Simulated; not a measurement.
# Cs2CoCl4: parallel and opposed starts

Does Cs2CoCl4 prefer parallel or opposed moments?

Calculated with an electronic-structure code; PBEsol with U = 3.5 eV on Co d; plane-wave spin-polarised DFT, collinear, default PAW files, self-consistent single point.

The experiments to compare with:

“Order to disorder transition in the XY-like quantum magnet Cs2CoCl4 induced by noncommuting applied fields” (2002, arxiv:cond-mat/0203070) reports for Cs2CoCl4, orthorhombic Pnma, by single-crystal neutron diffraction (single crystal, zero field, 0.08 K): moment (ordered moment per Co2+ in zero field) 1.7 ± 0.4 μB [absolute scale from a few nuclear peaks, extinction and multiple scattering neglected …].

### Step 1. The starting structure

The structure is orthorhombic, space group Pnma (No. 62). The conventional cell has a = 9.823 Å, b = 7.376 Å, c = 12.950 Å, α = 90.00°, β = 90.00°, γ = 90.00°. Nearest to Cs lie 11 Cl at 3.61 to 4.14 Å and 1 Co at 3.98 Å. Nearest to Cs lie 9 Cl at 3.46 to 3.82 Å. Co has 4 Cl at 2.25 to 2.26 Å nearest. Nearest to Cl lie 1 Co at 2.26 Å and 5 Cs at 3.54 to 4.14 Å. Nearest to Cl lie 1 Co at 2.26 Å and 5 Cs at 3.46 to 4.00 Å. Nearest to Cl lie 1 Co at 2.25 Å and 5 Cs at 3.50 to 4.13 Å. Farther neighbours and most contacts between anions are not listed.

### Step 2. Run 1 (ferro ++++)

The first start has every moment pointing the same way.

input.yaml

```yaml
crystal:
  lattice:
    - [9.82313553, 0.0, 0.0]
    - [0.0, 7.37622009, 0.0]
    - [0.0, 0.0, 12.94976419]
  atoms:
    - { symbol: Cs, position: [0.36054819, 0.25, 0.09788793] }
    - { symbol: Cs, position: [0.86054819, 0.25, 0.40211207] }
    - { symbol: Cs, position: [0.63945181, 0.75, 0.90211207] }
    - { symbol: Cs, position: [0.13945181, 0.75, 0.59788793] }
    - { symbol: Cs, position: [0.02094521, 0.25, 0.82608362] }
    - { symbol: Cs, position: [0.52094521, 0.25, 0.67391638] }
    - { symbol: Cs, position: [0.97905479, 0.75, 0.17391638] }
    - { symbol: Cs, position: [0.47905479, 0.75, 0.32608362] }
    - { symbol: Co, position: [0.76512777, 0.25, 0.0778804], spin: 3.0 }
    - { symbol: Co, position: [0.26512777, 0.25, 0.4221196], spin: 3.0 }
    - { symbol: Co, position: [0.23487223, 0.75, 0.9221196], spin: 3.0 }
    - { symbol: Co, position: [0.73487223, 0.75, 0.5778804], spin: 3.0 }
    - { symbol: Cl, position: [0.99314679, 0.25, 0.09881491] }
    - { symbol: Cl, position: [0.49314679, 0.25, 0.40118509] }
    - { symbol: Cl, position: [0.00685321, 0.75, 0.90118509] }
    - { symbol: Cl, position: [0.50685321, 0.75, 0.59881491] }
    - { symbol: Cl, position: [0.68801281, 0.25, 0.91371273] }
    - { symbol: Cl, position: [0.18801281, 0.25, 0.58628727] }
    - { symbol: Cl, position: [0.31198719, 0.75, 0.08628727] }
    - { symbol: Cl, position: [0.81198719, 0.75, 0.41371273] }
    - { symbol: Cl, position: [0.67671927, 0.0015564, 0.15242478] }
    - { symbol: Cl, position: [0.17671927, 0.4984436, 0.34757522] }
    - { symbol: Cl, position: [0.32328073, 0.5015564, 0.84757522] }
    - { symbol: Cl, position: [0.82328073, 0.9984436, 0.65242478] }
    - { symbol: Cl, position: [0.32328073, 0.9984436, 0.84757522] }
    - { symbol: Cl, position: [0.82328073, 0.5015564, 0.65242478] }
    - { symbol: Cl, position: [0.67671927, 0.4984436, 0.15242478] }
    - { symbol: Cl, position: [0.17671927, 0.0015564, 0.34757522] }
magnetization:
  spin_polarized: true
kpoints:
  mp_grid: { grid: [4, 4, 2] }
hamiltonian:
  xc: pbesol
  hubbard:
    sites: [{ species: Co, l: d, u_eff: 3.5 }]
    projectors: ortho-atomic
scf:
  occupations: { method: fermi_dirac, width: 0.1 }
checkpoint:
  write: ground.run
  compress: false
  write_wavefunctions: false
  write_every: 100000
```

Command:

```console
dft run input.yaml --threads 32 --pin off --max-ram 92160MiB --backend cuda --events-out ev --progress --plain --runs-dir out --max-vram 78GiB
```

Numbers of over 12 decimals in the logs are rounded to 6 here.

Output:

```text
Engine: dft, aarch64-unknown-linux-gnu
Pseudopotentials: kind: paw
Pseudopotential: Cs, paw, valence charge 9, recommended cutoff 420 eV (normal), Cs.paw
Pseudopotential: Co, paw, valence charge 17, recommended cutoff 420 eV (normal), Co.paw
Pseudopotential: Cl, paw, valence charge 7, recommended cutoff 420 eV (normal), Cl.paw
Functional definition: PBEsol
  exchange = pbesol_x
  correlation = pbesol_c
concurrent solve slots: 18 of 32 are kept, ahead of what memory takes: no pass of the eigensolver takes more rounds on 18
[...]
Crystal: 28 atoms, lattice volume = 938.309 Å³
Basis set: ecut = 420 eV, 18331 PW (Γ)
Bands: 160, of which v1, the nominal top of the filled ones, is band 126 counted from 1 (125 counted from 0)
Symmetry: 8 space group operations
Space group: Pnma (ITA 62), of the structure as read, at distance tolerance 9.8e-5 Å
Magnetic group: BNS 62.441 (UNI 539), of the structure as read, at distance tolerance 9.8e-5 Å
k-points: 18 of 32
Non-local potential: Cs, projectors of the file, l = 0: 3, l = 1: 2, l = 2: 2, l = 3: 2
Non-local potential: Co, projectors of the file, l = 0: 3, l = 1: 2, l = 2: 3, l = 3: 1
Non-local potential: Cl, projectors of the file, l = 0: 2, l = 1: 2, l = 2: 2
PAW form: soft (Blöchl's): semilocal exchange-correlation on the pseudo side does not see the compensation charge
PAW frozen core: Cs, regenerated for the run's functional, and the local potential with it (the file was generated under x = pbe(κ = 0.804, μ = 0.219515), c = pbe(β = 0.066725))
PAW frozen core: Co, regenerated for the run's functional, and the local potential with it (the file was generated under x = pbe(κ = 0.804, μ = 0.219515), c = pbe(β = 0.066725))
PAW frozen core: Cl, regenerated for the run's functional, and the local potential with it (the file was generated under x = pbe(κ = 0.804, μ = 0.219515), c = pbe(β = 0.066725))
PAW one-centre angular grid: Cs, 194 points (default); XC on 64 Gauss nodes
PAW one-centre angular grid: Co, 590 points (default); XC on 64 Gauss nodes
PAW one-centre angular grid: Cl, 110 points (default); XC on 64 Gauss nodes
Initial density: superposition of atomic densities (chi_scale 0.1, normalization cell, long waves kept (reshape's long-wave potential 0.00 eV rms))
Starting moments: Σ|m| = 12 μB on 4 of 28 sites
Initial wavefunctions: pseudopotential atomic-orbital guess
[...]
Functional: x = pbesol(κ = 0.804, μ = 0.123457), c = pbesol(β = 0.046)
SCF iter   1: F=—  HF=-82087.195457 eV  |F-HF|=—  |Δ(HF+E_count)|=         —  Δρ=1.43e-1 (↑2.85e-2 ↓1.43e-1)  dr2=2.67e2  dr2_m=3.07e1  M=9.163 μB ∫|m|=9.178 μB  β_m=0.30  ethr=3.10e-3  ⟨swp⟩=9.4  Hψ=26372  notcnv=0
preconditioner: auto → Kerker (q_TF=auto, 2.191 Å⁻¹)  [metal: Δε(μ)=0.009 eV  Ē_g=10.255 eV  σ=0.100 eV  W_gap=0.02  n_scr=178 (ndim 8)  ℏωp=17.3 eV  f_vac=0.000  D(μ)=27.14/eV (n_scr^D=190)]
spin=Collinear: Kerker preconditioning applied to the charge; magnetization (m = ρ↑ − ρ↓) channel mixes plain (no charge-response kernel on spin).
SCF iter   2: F=—  HF=-82069.898572 eV  |F-HF|=—  |Δ(HF+E_count)|=    1.73e1  Δρ=5.27e-2 (↑2.82e-2 ↓5.27e-2)  dr2=3.30e1  dr2_m=2.01e0  M=12.000 μB ∫|m|=12.103 μB  β_m=1.00  ethr=3.10e-3  ⟨swp⟩=3.5  Hψ=14054  notcnv=0  defer=758
[...]
SCF iter   7: F=—  HF=-82067.183099 eV  |F-HF|=—  |Δ(HF+E_count)|=   1.43e-1  Δρ=2.03e-3 (↑1.32e-3 ↓2.03e-3)  dr2=6.84e-2  dr2_m=3.84e-3  M=12.000 μB ∫|m|=12.112 μB  β_m=0.30  ethr=3.97e-4  ⟨swp⟩=2.9  Hψ=10270  notcnv=0  defer=822
Mixer restart at iter 7: flushing history
spin-set hold released at iteration 7 (site moments contracting): the magnetisation degrees of freedom join the quasi-Newton model from the next iteration; the mixer history was flushed
SCF iter   8: F=—  HF=-82067.357634 eV  |F-HF|=—  |Δ(HF+E_count)|=   1.75e-1  Δρ=1.28e-3 (↑1.12e-3 ↓1.28e-3)  dr2=4.25e-2  dr2_m=7.30e-4  M=12.000 μB ∫|m|=12.113 μB  β_m=0.65  ethr=2.71e-5  ⟨swp⟩=1.5  Hψ=7349  notcnv=0  defer=822
preconditioner: auto → Resta (q_TF=auto, 2.191 Å⁻¹)  ε∞=3.6  [insulator: Δε(μ)=2.624 eV  Ē_g=10.702 eV  σ=0.100 eV  W_gap=1.00  n_scr=178 (ndim 8)  ℏωp=17.3 eV  f_vac=0.068  D(μ)=0.00/eV (n_scr^D=0)  ε∞_Penn≈3.6]
spin=Collinear: Resta preconditioning applied to the charge; magnetization (m = ρ↑ − ρ↓) channel mixes plain (no charge-response kernel on spin).
SCF iter   9: F=—  HF=-82067.552998 eV  |F-HF|=—  |Δ(HF+E_count)|=   1.95e-1  Δρ=5.32e-4 (↑5.32e-4 ↓3.59e-4)  dr2=4.15e-3  dr2_m=9.91e-4  M=12.000 μB ∫|m|=12.114 μB  β_m=0.81  ethr=1.69e-5  ⟨swp⟩=2.0  Hψ=9685  notcnv=0  defer=822
[...]
SCF iter  16: F=-82067.555513 eV  HF=-82067.555513 eV  |F-HF|=6.97e-9  |Δ(HF+E_count)|=   1.58e-7  Δρ=1.12e-6 (↑9.58e-7 ↓1.12e-6)  dr2=4.46e-8  dr2_m=4.86e-10  M=12.000 μB ∫|m|=12.114 μB  ethr=3.97e-11  ⟨swp⟩=2.0  Hψ=13538  notcnv=0
SCF 1 converged in 16 iterations: F = -82067.555513 eV  dr2 = 4.46e-8
  greatest PAW one-centre occupation: 1.003 electrons in one spin orbital (limit 2), on the Co atom at site 11 (counted from 0), in its partial waves of l = 1
concurrent solve slots: 18 of 32 are kept, ahead of what memory takes: no pass of the eigensolver takes more rounds on 18
[...]
Symmetry: 4 space group operations
[...]
Starting moments: Σ|m| = 12 μB on 4 of 28 sites; this step starts from the density that it was given
[...]
iter 1 solved again at ethr=1.76e-11 eV; its pass at ethr=3.97e-7 eV (dr2=4.44e-8 eV) is discarded
SCF iter   1: F=—  HF=-82067.555513 eV  |F-HF|=—  |Δ(HF+E_count)|=         —  Δρ=1.12e-6 (↑9.59e-7 ↓1.12e-6)  dr2=4.44e-8  dr2_m=4.85e-10  M=12.000 μB ∫|m|=12.114 μB  ethr=1.76e-11  ⟨swp⟩=1.0  Hψ=32046  notcnv=0
[...]
SCF iter   2: F=—  HF=-82067.533759 eV  |F-HF|=—  |Δ(HF+E_count)|=   2.18e-2  Δρ=9.89e-4 (↑4.61e-4 ↓9.89e-4)  dr2=1.70e-2  dr2_m=6.93e-4  M=12.000 μB ∫|m|=12.111 μB  ethr=3.97e-7  ⟨swp⟩=1.0  Hψ=23217  notcnv=0
SCF iter   3: F=—  HF=-82067.555547 eV  |F-HF|=—  |Δ(HF+E_count)|=   2.18e-2  Δρ=7.79e-5 (↑7.79e-5 ↓7.54e-5)  dr2=1.67e-4  dr2_m=8.87e-7  M=12.000 μB ∫|m|=12.113 μB  ethr=3.97e-7  ⟨swp⟩=1.0  Hψ=14747  notcnv=0
SCF iter   4: F=—  HF=-82067.555514 eV  |F-HF|=—  |Δ(HF+E_count)|=   3.35e-5  Δρ=8.40e-6 (↑6.48e-6 ↓8.40e-6)  dr2=1.60e-6  dr2_m=1.84e-8  M=12.000 μB ∫|m|=12.114 μB  ethr=8.12e-8  ⟨swp⟩=1.0  Hψ=11664  notcnv=0
an SCF along what the orbitals of the run's state read of its open shells (or to have them read: on a GPU, or by another smearing), with 4 of the crystal's symmetry operations given up, reached no lower state that the run goes on to. This is no proof of a minimum
SCF converged after 16 iterations
Magnetization: 12.0000 μB (132.0000 up, 120.0000 down)
Absolute magnetization: 12.1055 μB (∫|ρ↑−ρ↓|, with the PAW one-centre terms)
Spin contamination: 0.0243 ħ² per cell (⟨S²⟩ above its minimum at these occupations)
Per-site moments (μB) at R_I (Å): [(0.000770203, 1.488735), (0.000770203, 1.488735), (0.000770203, 1.488735), (0.000770203, 1.488735), (0.00362306, 1.427959), (0.00362306, 1.427959), (0.00362306, 1.427959), (0.00362306, 1.427959), (2.480268, 0.926464), (2.480268, 0.926464), (2.480268, 0.926464), (2.480268, 0.926464), (0.050493, 0.930686), (0.050493, 0.930686), (0.050493, 0.930686), (0.0504927168 [...]
Free energy (F): -82067.555513 eV
Harris-Foulkes:  -82067.555513 eV  (|F-HF|=6.97e-9)
Internal energy: -82067.555509 eV  (E = F + TS)
E sigma→0 (E₀):  -82067.555511 eV
Entropy (-TS):   -0.000004 eV (-0.000 meV/atom)
Fermi energy:    3.762230 eV
--- Per-component energies (eV) ---
  E_band       = -2813.271844
  E_kinetic    = 5488.086658
  E_local      = -28499.865875  (includes V_loc(G=0)·N_el)
  E_nonlocal   = 2573.883446
  E_hartree    = 11756.466607
  E_xc         = -3693.760996
  E_vxc        = -3749.445756  (∫ρ·V_xc dr)
  E_hubbard    = 2.888101  (on-site DFT+U / exact-exchange correction)
  E_vhub       = -45.966235  (the Hubbard potential's part of the band-sum identity)
  E_paw        = -56079.902113  (= ΣΔE_a)
  E_vpaw       = -2092.885968  (= ΣTr[D̂ρ^β])
  E_aug_tail   = 0.001695  (compensation charges beyond the density's cutoff)
  E_ewald      = -13618.514902
  E_core_change = 3.161871  (= ΣΔE_core)
  E_smearing   = -0.000004  (= −TS)
  E_closure    = -0.000000  (closes the sum)
  Σ components = -82067.555513   (vs F -82067.555513, Δ=0.00e0)
Occupation matrices written to <dir>
```

The job ended after 16 s (1 × NVIDIA GB200 with 32 threads of Arm Neoverse V2, shared host; peak memory 4.9 GiB; 2.9 min of CPU time).

Site moment by element, in μB:

```tsv
element	atoms	mean	spread (r.m.s.)	least	largest
Cs	8	0.00	0.00	0.00	0.00
Co	4	2.48	0.00	2.48	2.48
Cl	16	0.05	0.00	0.05	0.06
```

The atoms farthest from the mean of their element:

```tsv
atom	x, y, z (Å)	site moment (μB)
Cl13	9.76, 1.84, 1.28	0.05
Cl14	4.84, 1.84, 5.20	0.05
Cl15	0.07, 5.53, 11.67	0.05
Cl16	4.98, 5.53, 7.75	0.05
Cl21	6.65, 0.01, 1.97	0.06
Cl22	1.74, 3.68, 4.50	0.06
Cl23	3.18, 3.70, 10.98	0.06
Cl24	8.09, 7.36, 8.45	0.06
```

The run ends ferromagnetic, with moments up to 2.48 μB.

### Step 3. Order 2, typed as antiferro ++−−

Now an order with opposed moments, at the same cutoff and smearing.

The shells start from the occupation matrices of the lowest run so far, in the hope that the orders share one orbital state.

Edit input.yaml of step 2 so:

```diff
@@ -16,4 +16,4 @@
     - { symbol: Co, position: [0.26512777, 0.25, 0.4221196], spin: 3.0 }
-    - { symbol: Co, position: [0.23487223, 0.75, 0.9221196], spin: 3.0 }
-    - { symbol: Co, position: [0.73487223, 0.75, 0.5778804], spin: 3.0 }
+    - { symbol: Co, position: [0.23487223, 0.75, 0.9221196], spin: -3.0 }
+    - { symbol: Co, position: [0.73487223, 0.75, 0.5778804], spin: -3.0 }
     - { symbol: Cl, position: [0.99314679, 0.25, 0.09881491] }
@@ -41,3 +41,64 @@
   hubbard:
-    sites: [{ species: Co, l: d, u_eff: 3.5 }]
+    occupation_matrices:
+      a8_more:
+        matrix:
+          - [0.9948, 0.0008, 0.0, 0.0003, 0.0]
+          - [0.0008, 0.9952, 0.0, 0.0011, 0.0]
+          - [0.0, 0.0, 0.9952, 0.0, -0.001]
+          - [0.0003, 0.0011, 0.0, 0.9942, 0.0]
+          - [0.0, 0.0, -0.001, 0.0, 0.9952]
+      a8_less:
+        matrix:
+          - [0.2794, 0.288, 0.0, 0.1308, 0.0]
+          - [0.288, 0.7437, 0.0, 0.2529, 0.0]
+          - [0.0, 0.0, 0.5007, 0.0, -0.4178]
+          - [0.1308, 0.2529, 0.0, 0.2572, 0.0]
+          - [0.0, 0.0, -0.4178, 0.0, 0.6361]
+      a9_more:
+        matrix:
+          - [0.9948, -0.0008, 0.0, 0.0003, 0.0]
+          - [-0.0008, 0.9952, 0.0, -0.0011, 0.0]
+          - [0.0, 0.0, 0.9952, 0.0, 0.001]
+          - [0.0003, -0.0011, 0.0, 0.9942, 0.0]
+          - [0.0, 0.0, 0.001, 0.0, 0.9952]
+      a9_less:
+        matrix:
+          - [0.2794, -0.288, 0.0, 0.1308, 0.0]
+          - [-0.288, 0.7437, 0.0, -0.2529, 0.0]
+          - [0.0, 0.0, 0.5007, 0.0, 0.4178]
+          - [0.1308, -0.2529, 0.0, 0.2572, 0.0]
+          - [0.0, 0.0, 0.4178, 0.0, 0.6361]
+      a10_more:
+        matrix:
+          - [0.9948, 0.0008, 0.0, 0.0003, 0.0]
+          - [0.0008, 0.9952, 0.0, 0.0011, 0.0]
+          - [0.0, 0.0, 0.9952, 0.0, -0.001]
+          - [0.0003, 0.0011, 0.0, 0.9942, 0.0]
+          - [0.0, 0.0, -0.001, 0.0, 0.9952]
+      a10_less:
+        matrix:
+          - [0.2794, 0.288, 0.0, 0.1308, 0.0]
+          - [0.288, 0.7437, 0.0, 0.2529, 0.0]
+          - [0.0, 0.0, 0.5007, 0.0, -0.4178]
+          - [0.1308, 0.2529, 0.0, 0.2572, 0.0]
+          - [0.0, 0.0, -0.4178, 0.0, 0.6361]
+      a11_more:
+        matrix:
+          - [0.9948, -0.0008, 0.0, 0.0003, 0.0]
+          - [-0.0008, 0.9952, 0.0, -0.0011, 0.0]
+          - [0.0, 0.0, 0.9952, 0.0, 0.001]
+          - [0.0003, -0.0011, 0.0, 0.9942, 0.0]
+          - [0.0, 0.0, 0.001, 0.0, 0.9952]
+      a11_less:
+        matrix:
+          - [0.2794, -0.288, 0.0, 0.1308, 0.0]
+          - [-0.288, 0.7437, 0.0, -0.2529, 0.0]
+          - [0.0, 0.0, 0.5007, 0.0, 0.4178]
+          - [0.1308, -0.2529, 0.0, 0.2572, 0.0]
+          - [0.0, 0.0, 0.4178, 0.0, 0.6361]
+    sites:
+      - { site: 8, l: d, u_eff: 3.5, starting_ns: [{ spin: up, occupation_matrix: a8_more }, { spin: down, occupation_matrix: a8_less }] }
+      - { site: 9, l: d, u_eff: 3.5, starting_ns: [{ spin: up, occupation_matrix: a9_more }, { spin: down, occupation_matrix: a9_less }] }
+      - { site: 10, l: d, u_eff: 3.5, starting_ns: [{ spin: up, occupation_matrix: a10_less }, { spin: down, occupation_matrix: a10_more }] }
+      - { site: 11, l: d, u_eff: 3.5, starting_ns: [{ spin: up, occupation_matrix: a11_less }, { spin: down, occupation_matrix: a11_more }] }
     projectors: ortho-atomic
@@ -45,2 +106,3 @@
   occupations: { method: fermi_dirac, width: 0.1 }
+  lower_state_search: "off"
 checkpoint:
```

Output:

```text
[...]
device memory: the entry about to start is reckoned to put 26.8 GiB on a device that reports 170.5 GiB free (of which the cap on the GPU budget leaves the run 78.0 GiB)
GPU FFT provider: cuFFT
GPU libraries: cuBLAS 13.8.1, cuFFT 12.4.0, cuSOLVER 12.3.2
GPU matrix products: emulated (plane waves: as basis.precision tells), large ones in fixed point in workspaces of 1.00 GiB
Crystal: 28 atoms, lattice volume = 938.309 Å³
Basis set: ecut = 420 eV, 18331 PW (Γ)
Bands: 160, of which v1, the nominal top of the filled ones, is band 126 counted from 1 (125 counted from 0)
Symmetry: 4 space group operations
[...]
k-points: 18 of 32 (time reversal used)
[...]
Starting moments: Σ|m| = 12 μB on 4 of 28 sites
Starting magnetic order: antiferromagnet; an inversion exchanges its spin sublattices: spin-degenerate at every k-point
[...]
GPU buffer pool allocated for 324000 grid points (all kernels)
GPU transforms: local potential and band sums: pruned to the plane-wave sphere, on 72×50×90
[...]
SCF iter   1: F=—  HF=-82087.283357 eV  |F-HF|=—  |Δ(HF+E_count)|=         —  Δρ=8.39e-2 (↑8.39e-2 ↓8.39e-2)  dr2=1.89e2  dr2_m=1.79e1  M=-0.000 μB ∫|m|=10.621 μB  β_m=0.30  ethr=3.10e-3  ⟨swp⟩=6.9  Hψ=24833  notcnv=0  defer=661
[...]
SCF iter  11: F=—  HF=-82067.551455 eV  |F-HF|=—  |Δ(HF+E_count)|=   5.20e-3  Δρ=4.07e-5 (↑4.07e-5 ↓4.07e-5)  dr2=6.15e-5  dr2_m=9.90e-7  M=0.000 μB ∫|m|=12.082 μB  β_m=0.30  ethr=1.25e-7  ⟨swp⟩=2.0  Hψ=9464  notcnv=0  defer=832
[...]
spin-set hold released at iteration 11 (settled: charge residual and site-moment steps within their bounds): the magnetisation degrees of freedom join the quasi-Newton model from the next iteration; the mixer history was flushed
SCF iter  12: F=—  HF=-82067.555000 eV  |F-HF|=—  |Δ(HF+E_count)|=   3.54e-3  Δρ=3.28e-5 (↑3.28e-5 ↓3.28e-5)  dr2=3.86e-5  dr2_m=2.35e-6  M=0.000 μB ∫|m|=12.082 μB  β_m=0.65  ethr=2.44e-8  ⟨swp⟩=2.0  Hψ=9588  notcnv=0  defer=832
[...]
SCF iter  17: F=-82067.557529 eV  HF=-82067.557529 eV  |F-HF|=3.56e-8  |Δ(HF+E_count)|=   2.34e-7  Δρ=1.93e-6 (↑1.93e-6 ↓1.92e-6)  dr2=5.39e-8  dr2_m=6.71e-9  M=-0.000 μB ∫|m|=12.082 μB  ethr=3.97e-11  ⟨swp⟩=3.0  Hψ=14976  notcnv=0
SCF 1 converged in 17 iterations: F = -82067.557529 eV  dr2 = 5.39e-8
[...]
SCF converged after 17 iterations
Magnetization: -0.0000 μB (126.0000 up, 126.0000 down)
Absolute magnetization: 12.0737 μB (∫|ρ↑−ρ↓|, with the PAW one-centre terms)
[...]
Per-site moments (μB) at R_I (Å): [(0.000780433, 1.488735), (0.000780433, 1.488735), (-0.000780433, 1.488735), (-0.000780433, 1.488735), (-0.00104278, 1.427959), (-0.00104278, 1.427959), (0.00104278, 1.427959), (0.00104278, 1.427959), (2.479813, 0.926464), (2.479813, 0.926464), (-2.479813, 0.926464), (-2.479813, 0.926464), (0.050388, 0.930686), (0.050388, 0.930686), (-0.050388, 0.930686), (-0.050388, 0.930686), (0.052004, 0.930954), (0.052004, 0.930954), (-0.052004, 0.930954), (-0.052004, 0.930954), (0.056365, 0.926464), (0.056365, 0.926464), (-0.056365, 0.926464), (-0.056365, 0.926464), (-0.056365, 0.926464), (-0.056365, 0.926464), (0.056365, 0.926464), (0.056365, 0.926464)]
Free energy (F): -82067.557529 eV
[...]
Internal energy: -82067.557525 eV  (E = F + TS)
E sigma→0 (E₀):  -82067.557527 eV
Entropy (-TS):   -0.000004 eV (-0.000 meV/atom)
Fermi energy:    3.766654 eV
[...]
--- Specified on-site occupations, and those of the state reported ---
  electrons in the specified blocks: 29.5668 specified, 29.5681 found
  site 9 (l=d) ↓: largest change of an orbital's occupation 0.0004; electrons 2.4171 specified, 2.4174 found; spectral distance 0.0002
[...]
site 11 (l=d) ↑: largest change of an orbital's occupation 0.0004; electrons 2.4171 specified, 2.4174 found; spectral distance 0.0002
[...]
Occupation matrices written to <dir>
```

Wall time 4.3 s (1 × NVIDIA GB200 with 32 threads); peak memory 1.9 GiB; 42 s of CPU time.

Site moment by element, in μB:

```tsv
element	atoms	mean	spread (r.m.s.)	least	largest
Cs	8	0.00	0.00	0.00	0.00
Co	4	0.00	2.48	-2.48	2.48
Cl	16	0.00	0.05	-0.06	0.06
```

The atoms farthest from the mean of their element:

```tsv
atom	x, y, z (Å)	site moment (μB)
Co12	7.22, 5.53, 7.48	-2.48
Co11	2.31, 5.53, 11.94	-2.48
Co10	2.60, 1.84, 5.47	2.48
Co9	7.52, 1.84, 1.01	2.48
Cl21	6.65, 0.01, 1.97	0.06
Cl22	1.74, 3.68, 4.50	0.06
Cl23	3.18, 3.70, 10.98	-0.06
Cl24	8.09, 7.36, 8.45	-0.06
```

The run ends antiferromagnetic, with moments up to 2.48 μB, 0.0720 meV an atom below the first run in free energy.

[end of part 1 of 2]

[Logs and program files are shortened in this print: banners, set-up blocks, solver, clock and traceback lines can be left out without a mark of their own.]

[Logs are printed without paths, hosts, clocks, repeated set-up lines and the standing remarks that a program may print on its own settings, such as how far it seeks lower states.]

[Hosts, paths, dates, database ids (printed as entryN), source tags and the programs' standing remarks are cut or masked in the printed files.]

[Where a cell is said to come from a database of computed structures, the database is the Materials Project.]
